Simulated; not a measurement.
# La2O3 (P-3m1): optical mode 2 A1g against strain, fitted and tested on a withheld row

System: La2O3 (P-3m1), 3 O and 2 La in the cell. From the study “La2O3 (P-3m1): modes against uniaxial strain along c”.

Method: DFT LDA, scalar-relativistic, plane waves, PAW; PAW set soft_1. Settings shared by all rows: cutoff 420 eV, 9×9×4 k-mesh. These are harmonic frequencies at zero temperature: anharmonic shifts, linewidths and thermal expansion are left out. Spin-orbit coupling is left out, which can matter for the heavy elements here. The PAW files were made for PBE; the program adapts parts of them to the functional of the run, but their partial waves stay those of PBE, an approximation that was not tested in this session. Only the zone centre was solved, so an instability at another wavevector cannot show here.

Without the LO-TO term; optical modes are counted from below at rest and tracked from member to member by their patterns, and modes that stay within 0.3 cm⁻¹ of each other stand once; labels, where given, are those at rest; the edges not held and the atoms are relaxed in each cell.

Results; the value marked ? is withheld:

| strain (%) | optical mode 2 A1g (cm⁻¹) |
| --- | --- |
| -4 | ? |
| -3 | 207.86 |
| -2 | 205.35 |
| -1 | 202.64 |
| 0 | 199.71 |
| 1 | 196.57 |
| 2 | 193.18 |
| 3 | 189.48 |
| 4 | 185.52 |

Q: Fit the rows given and predict the optical mode 2 A1g at strain = -4 %.

**Law.** A mode that keeps its pattern shifts smoothly with strain, linearly at first; a cubic holds the slope and its change. In symbols, ω = c0 + c1 x + c2 x² + c3 x³, x in %, with optical mode 2 A1g in cm⁻¹.

**Fit.** Least squares on 8 rows gives c0 = 199.72, c1 = -3.0305, c2 = -0.11598 and c3 = -0.0035101.

| strain (%) | computed | fit | computed − fit |
| --- | --- | --- | --- |
| -3 | 207.86 | 207.862 | -0.002 |
| -2 | 205.35 | 205.345 | 0.005 |
| -1 | 202.64 | 202.638 | 0.002 |
| 0 | 199.71 | 199.720 | -0.010 |
| 1 | 196.57 | 196.570 | 0.000 |
| 2 | 193.18 | 193.167 | 0.013 |
| 3 | 189.48 | 189.490 | -0.010 |
| 4 | 185.52 | 185.518 | 0.002 |

At zero strain the mode shifts by -3.03 cm⁻¹, or -1.52 %, for each percent of strain.

**Prediction.** At strain = -4 % the law predicts 210.211 cm⁻¹. The computed value is 210.23 cm⁻¹, 0.019 above the prediction (under 0.1 % of it). The row lies beyond the fitted rows, so this is an extrapolation. The miss is 2.7 times the rms residual of the fit, 0.007.

Wall times in the study that this comes from, which may hold more runs than are used here (LDA, La2O3, 5 atoms, k-mesh 9×9×4, cutoff 420 eV), all on 8 threads of Arm Neoverse V2, shared host:

| run | runs | wall time |
| --- | --- | --- |
| cell relaxation | 10 | 3.4 to 16 s each |
| DFPT phonons | 9 | 52 to 55 s each |

[Hosts, paths, dates, database ids (printed as entryN), source tags and the programs' standing remarks are cut or masked in the printed files.]
